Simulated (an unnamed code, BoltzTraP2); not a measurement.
# TiO2: gap and masses at several levels of theory

Aim: how much do the gap and the masses of TiO2 depend on the level of theory, and what does each level cost?

Method: DFT PBEsol, scalar-relativistic, plane waves, PAW, in the first sound run; inputs show where later runs differ, in the unnamed code.

**1. The structure**

It takes space group P4_2/mnm (No. 136, tetragonal). The conventional cell has a = 4.592 Å, b = 4.592 Å, c = 2.957 Å, α = 90.00°, β = 90.00°, γ = 90.00°. Nearest to Ti lie 6 O at 1.95 to 1.98 Å. Nearest to O lie 3 Ti at 1.95 to 1.98 Å. Farther neighbours and most contacts between anions are not listed.

**2. Run at the given cell**

The cell keeps its given size, so that the results do not carry the functional's error in volume. The ions relax in it.

File input.yaml:

```yaml
crystal:
  lattice:
    - [4.5922, 0.0, 0.0]
    - [0.0, 4.5922, 0.0]
    - [0.0, 0.0, 2.9574]
  atoms:
    - { symbol: Ti, position: [0.0, 0.0, 0.0] }
    - { symbol: Ti, position: [0.5, 0.5, 0.5] }
    - { symbol: O, position: [0.30496, 0.30496, 0.0] }
    - { symbol: O, position: [0.19504, 0.80496, 0.5] }
    - { symbol: O, position: [0.69504, 0.69504, 0.0] }
    - { symbol: O, position: [0.80496, 0.19504, 0.5] }
kpoints:
  mp_grid: { grid: [6, 6, 10] }
hamiltonian:
  xc: pbesol
scf:
  occupations: { method: gaussian, width: 0.02 }
output:
  forces: true
  stress: true
  eigenvalues: true
  populations: true
relax:
  adjacent_minimum: "off"
  f_tol: 0.001
  max_steps: 60
```

Launch:

```sh
$ dft run input.yaml --threads 4 --pin off --max-ram 16384MiB --backend cpu --events-out ev --progress --plain --runs-dir out
```

Numbers of over 12 decimals in the logs are rounded to 6 here.

What it wrote:

```text
[...]
- { symbol: O, position: [0.304718, 0.304718, 0.0] }
    - { symbol: O, position: [0.195282, 0.804718, 0.5] }
    - { symbol: O, position: [0.695282, 0.695282, 0.0] }
    - { symbol: O, position: [0.804718, 0.195282, 0.5] }
--- Löwdin populations: 6 sites ---
  site symbol       q [e]
     0     Ti     10.6574
     1     Ti     10.6574
     2      O      6.6299
     3      O      6.6299
     4      O      6.6299
     5      O      6.6299
  spilling = 0.003451 (of n_electrons = 48.000000)
[key lines of the parts left out:]
SCF converged after 4 iterations
Free energy (F): -7199.603375 eV
Fermi energy:    9.962122 eV
P = ⅓ Tr σ = -1.7801 GPa (-17.801 kbar)
```

Elapsed: 5.7 s, on 4 threads of Arm Neoverse V1, shared host; peak memory 0.42 GiB.

Hardly anything moved in the relaxation; the energy changed by under 0.2 meV an atom.

This step gave:

```yaml
free_energy: -7199.6034 eV
pressure: -1.780 GPa
energy_per_atom: -1199.9339 eV
volume_per_atom: 10.39 Å³
vbm_k: 0, 0, 0
cbm_k: 0, 0, 0
gap_on_the_ground_state_mesh: 1.854 eV
direct_gap_on_the_ground_state_mesh: 1.854 eV
```

**3. Curvature at the band edges**

The curvature is taken from levels at small steps around each extremum, in 13 directions and at two step lengths.

File input.yaml:

```yaml
crystal:
  lattice:
    - [4.5922, 0.0, 0.0]
    - [0.0, 4.5922, 0.0]
    - [0.0, 0.0, 2.9574]
  atoms:
    - { symbol: Ti, position: [0.0, 0.0, 0.0] }
    - { symbol: Ti, position: [0.5, 0.5, 0.5] }
    - { symbol: O, position: [0.304718108, 0.304718108, 0.0] }
    - { symbol: O, position: [0.195281892, 0.804718108, 0.5] }
    - { symbol: O, position: [0.695281892, 0.695281892, 0.0] }
    - { symbol: O, position: [0.804718108, 0.195281892, 0.5] }
kpoints:
  mp_grid: { grid: [6, 6, 10] }
hamiltonian:
  xc: pbesol
scf:
  occupations: { method: gaussian, width: 0.01 }
  n_extra_bands: 12
output:
  eigenvalues: true
  eigenstates:
    kpoints:
      - [0.0, 0.0, 0.0]
      - [0.005846971, 0.0, 0.0]
      - [0.0, 0.005846971, 0.0]
      - [0.0, 0.0, 0.003765479]
      - [0.004134433, 0.004134433, 0.0]
      - [0.004134433, -0.004134433, 0.0]
      - [0.004134433, 0.0, 0.002662595]
      - [0.004134433, 0.0, -0.002662595]
      [... 204 more points cut here ...]
checkpoint:
  read: start.run
  write: ck
  compress: false
  write_wavefunctions: false
  write_every: 100000
```

What it wrote:

```text
Warning: checkpoint.read: basis.xc_grid differs: saved 2, current 1 (points along each axis for each point of the dense box; where the key is left out runs that use forces, runs that use the stress, dielectric runs by a finite field, finite-displacement phonons, runs of phonons.displacement_patterns under a GGA or a meta-GGA, phonons by method: dfpt, dielectric runs by the response, runs on support functions, runs on [...]
[...]
--- Band table (eV; the first three rows and the last of 60) ---
  k-point 0: bands = [... 20 lower, 8.3323, 8.5865, 8.5865, 9.0352, 10.8891, 11.1785, 11.4344, 11.5267, ... 8 higher]
  k-point 1: bands = [... 20 lower, 7.8993, 8.3793, 8.3793, 8.9869, 11.1495, 11.2813, 11.3645, 11.6612, ... 8 higher]
  k-point 2: bands = [... 20 lower, 7.0648, 7.8580, 7.8580, 8.7695, 11.2571, 11.4762, 11.6313, 11.9854, ... 8 higher]
  k-point 59: bands = [... 20 lower, 7.7331, 7.7331, 8.3592, 8.3592, 11.6239, 11.6239, 12.2459, 12.2459, ... 8 higher]
[key lines of the parts left out:]
SCF converged after 2 iterations
Free energy (F): -7199.603392 eV
Fermi energy:    9.962126 eV
```

The job ended after 5.1 s (4 threads; peak memory 0.47 GiB; 19 s of CPU time).

This step gave:

- gap: 1.854 eV
- least direct gap at the extrema: 1.854 eV

Principal masses from central differences at 0.008 and 0.03 1/Å; none where several bands meet, where no mass tensor could be fitted or where the gap at the point is too small for a parabola. Band extrema:

```tsv
band	point	k1	k2	k3	valleys in the zone	degeneracy	E - E_VBM (eV)	direct gap there (eV)	m1 (m_e)	m2 (m_e)	m3 (m_e)	DOS mass of one valley (m_e)	conductivity mass (m_e)	non-parabolicity (1/eV)
conduction	Γ	0	0	0	1	1	1.854	1.854	0.549	1.14	1.14	0.891	0.837	-
conduction	R	0	-0.5	-0.5	2	2	1.885	2.934	-	-	-	-	-	-
conduction	M	-0.5	-0.5	0	1	2	1.894	2.962	-	-	-	-	-	-
valence	Γ	0	0	0	1	1	0	1.854	2.5	2.5	4.27	2.99	2.9	-
```

The refined gap is 1.854 eV, within a few meV of the value on the ground-state mesh.

**4. Ground state, PBE with spin–orbit coupling**

This step: DFT PBE, spin-orbit coupling, plane waves, PAW (unnamed code).

input.yaml, the sections that differ from step 3:

```yaml
hamiltonian:
  xc: pbe
  pseudopotentials: { kind: paw_fr }
scf:
  occupations: { method: gaussian, width: 0.01 }
output:
  forces: true
  stress: true
  eigenvalues: true
  populations: true
magnetization:
  noncollinear: true
  spin_orbit: true
# crystal, kpoints: as in step 3
# checkpoint: removed
```

What it wrote:

```text
[...]
non-collinear run that drives no moment, with spin-orbit: no starting moment large enough to seed its density (crystal.atoms[].spin), no starting occupations that ask for one, no magnetisation constraint and no magnetic field, so the semilocal B_xc is pinned to zero
Crystal: 6 atoms, lattice volume = 62.367 Å³
[...]
k-point 59: bands = [... 44 lower, 8.4827, 8.4827, 8.4827, 8.4827, 11.7648, 11.7648, 11.7648, 11.7648, ... 8 higher]
--- Löwdin populations: 6 sites ---
  site symbol       q [e]
     0     Ti     10.6325
     1     Ti     10.6325
     2      O      6.6445
     3      O      6.6445
     4      O      6.6445
     5      O      6.6445
  spilling = 0.003273 (of n_electrons = 48.000000)
[key lines of the parts left out:]
SCF converged after 9 iterations
Magnetization: |M| = 0.0000 μB,  M = (+0.0000, +0.0000, +0.0000) μB
Free energy (F): -7277.426113 eV
Fermi energy:    10.097531 eV
P = ⅓ Tr σ = 5.3062 GPa (53.062 kbar)
```

The job ended after 13 s (4 threads; peak memory 0.79 GiB).

Numbers from this step:

```yaml
free_energy: -7277.4261 eV
pressure: 5.306 GPa
energy_per_atom: -1212.9044 eV
gap_on_the_ground_state_mesh: 1.889 eV
direct_gap_on_the_ground_state_mesh: 1.889 eV
```

For the gap on the ground-state mesh, step 3 gave 1.85 eV; this run, with PBE spin-orbit and other band count, gives 1.89 eV.

**5. Curvature at the band edges, PBE with spin–orbit coupling**

input.yaml, the sections that differ from step 4:

```yaml
scf:
  occupations: { method: gaussian, width: 0.01 }
  n_extra_bands: 24
output:
  eigenvalues: true
  eigenstates:
    kpoints:
      - [0.0, 0.0, 0.0]
      - [0.005846971, 0.0, 0.0]
      - [0.0, 0.005846971, 0.0]
      - [0.0, 0.0, 0.003765479]
      - [0.004134433, 0.004134433, 0.0]
      - [0.004134433, -0.004134433, 0.0]
      - [0.004134433, 0.0, 0.002662595]
      - [0.004134433, 0.0, -0.002662595]
      [... 204 more points cut here ...]
checkpoint:
  read: start.run
  write: ck
  compress: false
  write_wavefunctions: false
  write_every: 100000
# crystal, kpoints, hamiltonian, magnetization: as in step 4
```

What it wrote:

```text
[...]
Crystal: 6 atoms, lattice volume = 62.367 Å³
Basis set: ecut = 420 eV, 1217 PW (Γ)
Bands: 72, of which v1, the nominal top of the filled ones, is band 48 counted from 1 (47 counted from 0)
Symmetry: 16 space group operations + 16 with time reversal
[...]
k-points: 60 of 360
[...]
k-point 0: bands = [... 44 lower, 8.7228, 8.7228, 9.1532, 9.1532, 11.0419, 11.0419, 11.3426, 11.3426, ... 20 higher]
  k-point 1: bands = [... 44 lower, 8.5188, 8.5188, 9.1055, 9.1055, 11.2957, 11.2957, 11.4393, 11.4393, ... 20 higher]
  k-point 2: bands = [... 44 lower, 8.0042, 8.0042, 8.8933, 8.8933, 11.4019, 11.4019, 11.6243, 11.6243, ... 20 higher]
  k-point 59: bands = [... 44 lower, 8.4827, 8.4827, 8.4827, 8.4827, 11.7648, 11.7648, 11.7648, 11.7648, ... 20 higher]
[key lines of the parts left out:]
SCF converged after 2 iterations
Magnetization: |M| = 0.0000 μB,  M = (+0.0000, +0.0000, +0.0000) μB
Free energy (F): -7277.426123 eV
Fermi energy:    10.097540 eV
```

The job ended after 75 s (4 threads; peak memory 1.2 GiB; 5 min of CPU time).

Numbers from this step:

```yaml
gap: 1.889 eV
valence_splittings: 0.4304, 0.4572 eV below the top, at the valence-band maximum
least_direct_gap_at_the_extrema: 1.889 eV
```

Principal masses from central differences at 0.008 and 0.03 1/Å; none where several bands meet, where no mass tensor could be fitted or where the gap at the point is too small for a parabola. Band extrema:

```tsv
band	point	k1	k2	k3	valleys in the zone	degeneracy	E - E_VBM (eV)	direct gap there (eV)	m1 (m_e)	m2 (m_e)	m3 (m_e)	DOS mass of one valley (m_e)	conductivity mass (m_e)	non-parabolicity (1/eV)
conduction	Γ	0	0	0	1	2	1.889	1.889	0.567	1.15	1.15	0.91	0.857	-
conduction	R	0	-0.5	-0.5	2	2	1.923	2.953	0.677	1.21	1.64	1.1	1.03	-
conduction	M	-0.5	-0.5	0	1	4	1.929	2.983	-	-	-	-	-	-
valence	Γ	0	0	0	1	2	0	1.889	2.55	2.55	4.31	3.03	2.95	-
```

The gap goes from 1.85 eV at the first level to 1.89 eV.

**6. Ground state, BLYP**

This step: DFT BLYP, scalar-relativistic, plane waves, PAW (unnamed code).

input.yaml, the sections that differ from step 5:

```yaml
hamiltonian:
  xc: blyp
scf:
  occupations: { method: gaussian, width: 0.01 }
output:
  forces: true
  stress: true
  eigenvalues: true
  populations: true
# crystal, kpoints: as in step 5
# magnetization: removed
# checkpoint: removed
```

What it wrote:

```text
[...]
Crystal: 6 atoms, lattice volume = 62.367 Å³
Basis set: ecut = 420 eV, 1217 PW (Γ), exchange–correlation on 64×64×40 points (8 copies of the dense FFT grid, shifted against one another)
Bands: 30, of which v1, the nominal top of the filled ones, is band 24 counted from 1 (23 counted from 0)
Symmetry: 16 space group operations
[...]
k-points: 60 of 360
[...]
k-point 2: bands = [... 20 lower, 7.5101, 8.2828, 8.2828, 9.1786, 11.6602, 11.8996, 12.0386, 12.3775, ... 2 higher]
  k-point 59: bands = [... 20 lower, 8.1584, 8.1584, 8.7688, 8.7688, 12.0251, 12.0251, 12.6353, 12.6353, ... 2 higher]
--- Löwdin populations: 6 sites ---
  site symbol       q [e]
     0     Ti     10.6233
     1     Ti     10.6233
     2      O      6.6516
     3      O      6.6516
     4      O      6.6516
     5      O      6.6516
  spilling = 0.003063 (of n_electrons = 48.000000)
[key lines of the parts left out:]
SCF converged after 7 iterations
Free energy (F): -7298.133949 eV
Fermi energy:    10.375597 eV
P = ⅓ Tr σ = 10.9919 GPa (109.919 kbar)
```

Elapsed: 2 s, on 4 threads; peak memory 0.41 GiB.

This step gave:

```yaml
free_energy: -7298.1339 eV
pressure: 10.99 GPa
energy_per_atom: -1216.3557 eV
gap_on_the_ground_state_mesh: 1.886 eV
direct_gap_on_the_ground_state_mesh: 1.886 eV
```

For the gap on the ground-state mesh, step 3 gave 1.85 eV; this run, with BLYP and other band count, gives 1.89 eV.

**7. Curvature at the band edges, BLYP**

Against step 3, at the same geometry, the functional changes.

input.yaml, the sections that differ from step 6:

```yaml
scf:
  occupations: { method: gaussian, width: 0.01 }
  n_extra_bands: 12
output:
  eigenvalues: true
  eigenstates:
    kpoints:
      - [0.0, 0.0, 0.0]
      - [0.005846971, 0.0, 0.0]
      - [0.0, 0.005846971, 0.0]
      - [0.0, 0.0, 0.003765479]
      - [0.004134433, 0.004134433, 0.0]
      - [0.004134433, -0.004134433, 0.0]
      - [0.004134433, 0.0, 0.002662595]
      - [0.004134433, 0.0, -0.002662595]
      [... 204 more points cut here ...]
checkpoint:
  read: start.run
  write: ck
  compress: false
  write_wavefunctions: false
  write_every: 100000
# crystal, kpoints, hamiltonian: as in step 6
```

Total energies of two functionals don't compare.

What it wrote:

```text
[...]
Crystal: 6 atoms, lattice volume = 62.367 Å³
Basis set: ecut = 420 eV, 1217 PW (Γ), exchange–correlation on 64×64×40 points (8 copies of the dense FFT grid, shifted against one another)
Bands: 36, of which v1, the nominal top of the filled ones, is band 24 counted from 1 (23 counted from 0)
Symmetry: 16 space group operations
[...]
k-points: 60 of 360
[...]
--- Band table (eV; the first three rows and the last of 60) ---
  k-point 0: bands = [... 20 lower, 8.7340, 8.9883, 8.9883, 9.4328, 11.3185, 11.6273, 11.8297, 11.9278, ... 8 higher]
  k-point 1: bands = [... 20 lower, 8.3205, 8.7882, 8.7882, 9.3863, 11.5692, 11.7208, 11.7634, 12.0598, ... 8 higher]
  k-point 2: bands = [... 20 lower, 7.5101, 8.2828, 8.2828, 9.1785, 11.6603, 11.8997, 12.0387, 12.3776, ... 8 higher]
  k-point 59: bands = [... 20 lower, 8.1584, 8.1584, 8.7688, 8.7688, 12.0251, 12.0251, 12.6355, 12.6355, ... 8 higher]
[key lines of the parts left out:]
SCF converged after 2 iterations
Free energy (F): -7298.133949 eV
Fermi energy:    10.375627 eV
```

Run time: 5.1 s. Hardware: 4 threads; peak memory 0.47 GiB.

Numbers from this step:

```
gap                             : 1.886 eV
least direct gap at the extrema : 1.886 eV
```

Principal masses from central differences at 0.008 and 0.03 1/Å; none where several bands meet, where no mass tensor could be fitted or where the gap at the point is too small for a parabola. Band extrema:

```tsv
band	point	k1	k2	k3	valleys in the zone	degeneracy	E - E_VBM (eV)	direct gap there (eV)	m1 (m_e)	m2 (m_e)	m3 (m_e)	DOS mass of one valley (m_e)	conductivity mass (m_e)	non-parabolicity (1/eV)
conduction	Γ	0	0	0	1	1	1.886	1.886	0.575	1.18	1.18	0.928	0.873	-
conduction	R	0	-0.5	-0.5	2	2	1.927	2.948	-	-	-	-	-	-
conduction	M	-0.5	-0.5	0	1	2	1.928	2.974	-	-	-	-	-	-
valence	Γ	0	0	0	1	1	0	1.886	2.66	2.66	4.46	3.16	3.07	-
```

The gap goes from 1.85 eV at the first level to 1.89 eV.

**8. Self-consistent run, r2SCAN**

The same cell under r2SCAN, with the cutoff that its files recommend.

This step: DFT r2SCAN, scalar-relativistic, plane waves, PAW (unnamed code).

input.yaml, the sections that differ from step 7:

```yaml
hamiltonian:
  xc: r2scan
scf:
  occupations: { method: gaussian, width: 0.01 }
output:
  forces: true
  stress: true
  eigenvalues: true
  populations: true
  write_density: true
  write_potential: true
  elf: true
  volumetric_format: npy
# crystal, kpoints: as in step 7
# checkpoint: removed
```

What it wrote:

```text
[...]
Crystal: 6 atoms, lattice volume = 62.367 Å³
Basis set: ecut = 500 eV, 1559 PW (Γ), exchange–correlation on 144×144×96 points (64 copies of the dense FFT grid, shifted against one another)
Bands: 30, of which v1, the nominal top of the filled ones, is band 24 counted from 1 (23 counted from 0)
Symmetry: 16 space group operations
[...]
k-points: 60 of 360
[...]
k-point 2: bands = [... 20 lower, 6.8042, 7.6378, 7.6378, 8.5468, 11.4113, 11.6448, 11.7802, 12.1154, ... 2 higher]
  k-point 59: bands = [... 20 lower, 7.5072, 7.5072, 8.1180, 8.1180, 11.7652, 11.7652, 12.4014, 12.4014, ... 2 higher]
--- Löwdin populations: 6 sites ---
  site symbol       q [e]
     0     Ti     10.5398
     1     Ti     10.5398
     2      O      6.6892
     3      O      6.6892
     4      O      6.6892
     5      O      6.6892
  spilling = 0.003410 (of n_electrons = 48.000000)
[key lines of the parts left out:]
SCF converged after 8 iterations
Free energy (F): -7292.577728 eV
Fermi energy:    9.935163 eV
P = ⅓ Tr σ = 0.1187 GPa (1.187 kbar)
```

It took 5.5 s on 4 threads; peak memory 0.56 GiB; 21 s of CPU time.

This step gave:

```yaml
free_energy: -7292.5777 eV
pressure: 0.1187 GPa
energy_per_atom: -1215.4296 eV
gap_on_the_ground_state_mesh: 2.222 eV
direct_gap_on_the_ground_state_mesh: 2.222 eV
```

Between step 6 and this run (r2SCAN and cutoff 500 eV) the value for the gap on the ground-state mesh moves from 1.89 eV to 2.22 eV.

**9. Effective masses, r2SCAN**

The geometry of step 7 again, with the functional and the cutoff changed.

input.yaml, the sections that differ from step 8:

```yaml
scf:
  occupations: { method: gaussian, width: 0.01 }
  n_extra_bands: 12
output:
  eigenvalues: true
  eigenstates:
    kpoints:
      - [0.0, 0.0, 0.0]
      - [0.005846971, 0.0, 0.0]
      - [0.0, 0.005846971, 0.0]
      - [0.0, 0.0, 0.003765479]
      - [0.004134433, 0.004134433, 0.0]
      - [0.004134433, -0.004134433, 0.0]
      - [0.004134433, 0.0, 0.002662595]
      - [0.004134433, 0.0, -0.002662595]
      [... 204 more points cut here ...]
checkpoint:
  read: start.run
  write: ck
  compress: false
  write_wavefunctions: false
  write_every: 100000
# crystal, kpoints, hamiltonian: as in step 8
```

The cutoff isn't typed and follows the default for these files.

What it wrote:

```text
[...]
Crystal: 6 atoms, lattice volume = 62.367 Å³
Basis set: ecut = 500 eV, 1559 PW (Γ), exchange–correlation on 144×144×96 points (64 copies of the dense FFT grid, shifted against one another)
Bands: 36, of which v1, the nominal top of the filled ones, is band 24 counted from 1 (23 counted from 0)
Symmetry: 16 space group operations
[...]
k-points: 60 of 360
[...]
--- Band table (eV; the first three rows and the last of 60) ---
  k-point 0: bands = [... 20 lower, 8.0704, 8.3467, 8.3467, 8.8240, 11.0463, 11.3752, 11.5792, 11.6776, ... 8 higher]
  k-point 1: bands = [... 20 lower, 7.6533, 8.1490, 8.1490, 8.7703, 11.2968, 11.4669, 11.5141, 11.8033, ... 8 higher]
  k-point 2: bands = [... 20 lower, 6.8042, 7.6377, 7.6377, 8.5467, 11.4114, 11.6449, 11.7802, 12.1154, ... 8 higher]
  k-point 59: bands = [... 20 lower, 7.5071, 7.5071, 8.1179, 8.1179, 11.7652, 11.7652, 12.4014, 12.4014, ... 8 higher]
[key lines of the parts left out:]
SCF converged after 2 iterations
Free energy (F): -7292.577728 eV
Fermi energy:    9.935160 eV
```

Elapsed: 10 s, on 4 threads; peak memory 0.61 GiB; 39 s of CPU time.

Numbers from this step:

* gap: 2.222 eV
* least direct gap at the extrema: 2.222 eV

Principal masses from central differences at 0.008 and 0.03 1/Å; none where several bands meet, where no mass tensor could be fitted or where the gap at the point is too small for a parabola. Band extrema:

```tsv
band	point	k1	k2	k3	valleys in the zone	degeneracy	E - E_VBM (eV)	direct gap there (eV)	m1 (m_e)	m2 (m_e)	m3 (m_e)	DOS mass of one valley (m_e)	conductivity mass (m_e)	non-parabolicity (1/eV)
conduction	Γ	0	0	0	1	1	2.222	2.222	0.585	1.18	1.18	0.935	0.882	-
conduction	M	-0.5	-0.5	0	1	2	2.264	3.37	-	-	-	-	-	-
conduction	R	0	-0.5	-0.5	2	2	2.27	3.357	-	-	-	-	-	-
valence	Γ	0	0	0	1	1	0	2.222	2.24	2.24	3.57	2.62	2.56	-
```

The gap goes from 1.85 eV at the first level to 2.22 eV.

[end of part 1 of 2]

[Launcher and loader lines and one remark on files are left out of these logs.]

[Logs are printed without paths, hosts, clocks, repeated set-up lines and the standing remarks that a program may print on its own settings, such as how far it seeks lower states.]

[Hosts, paths, dates, database ids (printed as entryN), source tags and the programs' standing remarks are cut or masked in the printed files.]
